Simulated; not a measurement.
# Ga2FeSe4: which magnetic order is lowest, part 3 of 3

Aim: find out whether Ga2FeSe4 carries moments, and which collinear order costs least.

Plane-wave spin-polarised DFT; first run at PBEsol with U = 3.6 eV on Fe d; each input names its own settings.

So far, largest site moment (μB): step 2 (order 1, typed as ferro +) 3.37; step 5 (order 4, typed as antiferro q=(1/2,1/2,0) +−) 3.35; step 6 (start 5: antiferro q=(0,1/2,1/2) +−) 3.35; step 7 (start 6: antiferro q=(0,0,1/2) +−) 3.35; step 8 (start 7: antiferro q=(1/2,1/2,0) +−) 3.35.

In doubt: couplings from runs with rigid moments are approximate, which bears on exchange couplings and what follows from them.

## (9) Order 8, typed as antiferro q=(1/2,1/2,1/2) +−

Level of this step: PBEsol with U = 3.6 eV on Fe d; plane-wave spin-polarised DFT, collinear, default PAW files, self-consistent single point.

An open shell under U can end in several orbital states, so this order is run again from the occupation matrices of the lowest run so far.

File input.yaml:

```yaml
crystal:
  lattice:
    - [11.033064, 0.0, 0.0]
    - [5.516532, 5.516532, 0.0]
    - [5.516532, 0.0, 5.744866]
  atoms:
    - { symbol: Ga, position: [0.5, 0.5, 0.5] }
    - { symbol: Ga, position: [0.0, 0.5, 0.5] }
    - { symbol: Ga, position: [0.0, 0.0, 0.5] }
    - { symbol: Ga, position: [0.5, 0.0, 0.5] }
    - { symbol: Fe, position: [0.0, 0.0, 0.0], spin: 4.0 }
    - { symbol: Fe, position: [0.5, 0.0, 0.0], spin: -4.0 }
    - { symbol: Se, position: [0.8812835, 0.741215, 0.237433] }
    - { symbol: Se, position: [0.3812835, 0.741215, 0.237433] }
    - { symbol: Se, position: [0.8812835, 0.258785, 0.237433] }
    - { symbol: Se, position: [0.3812835, 0.258785, 0.237433] }
    - { symbol: Se, position: [0.3775015, 0.741215, 0.762567] }
    - { symbol: Se, position: [0.8775015, 0.741215, 0.762567] }
    - { symbol: Se, position: [0.8599315, 0.258785, 0.762567] }
    - { symbol: Se, position: [0.3599315, 0.258785, 0.762567] }
magnetization:
  spin_polarized: true
kpoints:
  mp_grid: { grid: [3, 6, 6] }
hamiltonian:
  xc: pbesol
  hubbard:
    occupation_matrices:
      a2_more:
        matrix:
          - [0.9965, 0.0, 0.0, 0.0, 0.0]
          - [0.0, 0.9917, 0.0, 0.0, 0.0]
          - [0.0, 0.0, 0.9917, 0.0, 0.0]
          - [0.0, 0.0, 0.0, 0.9868, 0.0]
          - [0.0, 0.0, 0.0, 0.0, 0.9883]
      a2_less:
        matrix:
          - [0.0712, 0.0, 0.0, -0.0065, 0.0]
          - [0.0, 0.1732, 0.0, 0.0, 0.0]
          - [0.0, 0.0, 0.1766, 0.0, 0.0]
          - [-0.0065, 0.0, 0.0, 0.9592, 0.0]
          - [0.0, 0.0, 0.0, 0.0, 0.106]
    sites:
      - { site: 4, l: d, u_eff: 3.6, starting_ns: [{ spin: up, occupation_matrix: a2_more }, { spin: down, occupation_matrix: a2_less }] }
      - { site: 5, l: d, u_eff: 3.6, starting_ns: [{ spin: up, occupation_matrix: a2_less }, { spin: down, occupation_matrix: a2_more }] }
    projectors: ortho-atomic
scf:
  occupations: { method: fermi_dirac, width: 0.02 }
  lower_state_search: "off"
checkpoint:
  write: ground.run
  compress: false
  write_wavefunctions: false
  write_every: 100000
```

The run is started by

```sh
$ dft run input.yaml --threads 4 --pin off --max-ram 8192MiB --backend cpu --events-out ev --progress --plain --runs-dir out
```

Numbers of over 12 decimals in the logs are rounded to 6 here.

Output:

```text
[...]
Crystal: 14 atoms, lattice volume = 349.657 Å³
Basis set: ecut = 420 eV, 6831 PW (Γ)
Bands: 132, of which v1, the nominal top of the filled ones, is band 106 counted from 1 (105 counted from 0)
Symmetry: 4 space group operations
k-points: 32 of 108 (time reversal used)
[...]
Starting moments: Σ|m| = 8 μB on 2 of 14 sites
[...]
Free energy (F): -67267.106906 eV
[...]
Internal energy: -67267.106906 eV  (E = F + TS)
E sigma→0 (E₀):  -67267.106906 eV
Fermi energy:    6.978279 eV
[...]
--- Specified on-site occupations, and those of the state reported ---
  electrons in the specified blocks: 12.8824 specified, 12.8676 found
[...]
Occupation matrices written to <dir>
[key lines of the parts left out:]
SCF converged after 18 iterations
Magnetization: 0.0000 μB (106.0000 up, 106.0000 down)
```

It took 2.8 min on 4 threads of Arm Neoverse V1, shared host; peak memory 2.9 GiB; 11 min of CPU time.

The run ends antiferromagnetic, with moments up to 3.36 μB, 1.04 meV an atom below the first run in free energy.

It ends on the same state as the earlier run of this order.

## (10) Order 9, typed as ferro +

The same order again, its shells started from the orbital state of the lowest run.

File input.yaml:

```yaml
crystal:
  lattice:
    - [5.516532, 0.0, 0.0]
    - [0.0, 5.516532, 0.0]
    - [0.0, 0.0, 5.744866]
  atoms:
    - { symbol: Ga, position: [0.0, 0.5, 0.5] }
    - { symbol: Ga, position: [0.5, 0.0, 0.5] }
    - { symbol: Fe, position: [0.0, 0.0, 0.0], spin: 4.0 }
    - { symbol: Se, position: [0.741215, 0.741215, 0.237433] }
    - { symbol: Se, position: [0.258785, 0.258785, 0.237433] }
    - { symbol: Se, position: [0.258785, 0.741215, 0.762567] }
    - { symbol: Se, position: [0.741215, 0.258785, 0.762567] }
magnetization:
  spin_polarized: true
kpoints:
  mp_grid: { grid: [6, 6, 6] }
hamiltonian:
  xc: pbesol
  hubbard:
    occupation_matrices:
      a2_more:
        matrix:
          - [0.9965, 0.0, 0.0, 0.0, 0.0]
          - [0.0, 0.9917, 0.0, 0.0, 0.0]
          - [0.0, 0.0, 0.9917, 0.0, 0.0]
          - [0.0, 0.0, 0.0, 0.9868, 0.0]
          - [0.0, 0.0, 0.0, 0.0, 0.9883]
      a2_less:
        matrix:
          - [0.0712, 0.0, 0.0, -0.0065, 0.0]
          - [0.0, 0.1732, 0.0, 0.0, 0.0]
          - [0.0, 0.0, 0.1766, 0.0, 0.0]
          - [-0.0065, 0.0, 0.0, 0.9592, 0.0]
          - [0.0, 0.0, 0.0, 0.0, 0.106]
    sites:
      - { site: 2, l: d, u_eff: 3.6, starting_ns: [{ spin: up, occupation_matrix: a2_more }, { spin: down, occupation_matrix: a2_less }] }
    projectors: ortho-atomic
scf:
  occupations: { method: fermi_dirac, width: 0.02 }
  lower_state_search: "off"
checkpoint:
  write: ground.run
  compress: false
  write_wavefunctions: false
  write_every: 100000
```

Output:

```text
[...]
Crystal: 7 atoms, lattice volume = 174.828 Å³
Basis set: ecut = 420 eV, 3399 PW (Γ)
Bands: 66, of which v1, the nominal top of the filled ones, is band 53 counted from 1 (52 counted from 0)
Symmetry: 4 space group operations
k-points: 64 of 216 (time reversal used)
[...]
Starting moments: Σ|m| = 4 μB on 1 of 7 sites
[...]
Free energy (F): -33633.546190 eV
[...]
Internal energy: -33633.546190 eV  (E = F + TS)
E sigma→0 (E₀):  -33633.546190 eV
Entropy (-TS):   -0.000000 eV (-0.000 meV/atom)
Fermi energy:    6.950762 eV
[...]
--- Specified on-site occupations, and those of the state reported ---
  electrons in the specified blocks: 6.4412 specified, 6.4310 found
[...]
Occupation matrices written to <dir>
[key lines of the parts left out:]
SCF converged after 16 iterations
Magnetization: 4.0000 μB (55.0000 up, 51.0000 down)
```

It took 68 s on 4 threads; peak memory 1.4 GiB; 4.4 min of CPU time.

The run ends ferromagnetic, with moments up to 3.37 μB.

It ends on the same state as the earlier run of this order.

## (11) Ranking

Lowest of the starts tried; no proof of the ground state. Ranking, by row:

```
                 typed order        final state  order kept  energy over the lowest (meV an atom)  energy (meV a magnetic atom)  largest moment (μB)  net moment (μB a cell)  atoms
  antiferro q=(0,1/2,1/2) +-  antiferromagnetic         yes                                     0                             0                3.351                       0     14
    antiferro q=(0,0,1/2) +-  antiferromagnetic         yes                                 0.376                          2.63                3.354                       0     14
  antiferro q=(1/2,1/2,0) +-  antiferromagnetic         yes                                 0.668                         4.676                3.355                       0     14
antiferro q=(1/2,1/2,1/2) +-  antiferromagnetic         yes                                 1.362                         9.536                3.363                       0     14
                     ferro +      ferromagnetic         yes                                   2.4                          16.8                3.367                       4      7
```

## (12) Do the couplings give these energies?

Couplings from a run on the lowest state (rigid moments), the nearest shells, then any above a tenth of the largest J:

```
 pair  distance (Å)  mean J (meV)  range within the shell (meV)
Fe–Fe          5.52        -0.279                             0
Fe–Fe          5.74         -1.24                             0
Fe–Fe          7.80        -0.808                             0
Fe–Fe          7.96        -0.644                        0.0088
Fe–Fe          9.69       -0.0249                             0
```

With E = −Σ J e·e over ordered pairs, summed pair by pair out to 11.03 Å, the orders cost (meV a magnetic atom):

```
                 typed order  self-consistent  from the couplings
  antiferro q=(0,1/2,1/2) +-              0.0                 0.0
    antiferro q=(0,0,1/2) +-              2.6                 2.1
  antiferro q=(1/2,1/2,0) +-              4.7                 5.2
antiferro q=(1/2,1/2,1/2) +-              9.5                10.1
                     ferro +             16.8                17.7
```

## (13) What came out

```yaml
lowest_state_found: antiferromagnetic (typed antiferro q=(0,1/2,1/2) +−)
largest_site_moment_in_that_state: 3.35 μB
net_moment_a_cell_in_that_state: 0 μB
next_state: antiferromagnetic, 2.63 meV a magnetic atom higher
```

Of the runs that finished, the antiferromagnetic state from the start «antiferro q=(0,1/2,1/2) +−» lies lowest, with moments up to 3.35 μB, 2.6 meV a magnetic atom below the next, another antiferromagnetic state. The moments on Fe change by no more than 1 % between the orders, so they keep their size. The couplings rank the orders as the self-consistent runs do; the largest miss is 0.924 meV, on an order at 16.8 meV.

Caveats: Only 5 distinct end states were reached, which is no proof of the ground state: further patterns and wavevectors are not in the ranking. The cell is a computed entry of a database, at its computed volume; whether it is the phase that this substance takes at low temperature was not checked, so the results belong to this structure alone. The program's own search for lower states was off in the run that this rests on.

[Logs and program files are shortened in this print: banners, set-up blocks, solver, clock and traceback lines can be left out without a mark of their own.]

[Logs are printed without paths, hosts, clocks, repeated set-up lines and the standing remarks that a program may print on its own settings, such as how far it seeks lower states.]

[Hosts, paths, dates, database ids (printed as entryN), source tags and the programs' standing remarks are cut or masked in the printed files.]

[Where a cell is said to come from a database of computed structures, the database is the Materials Project.]
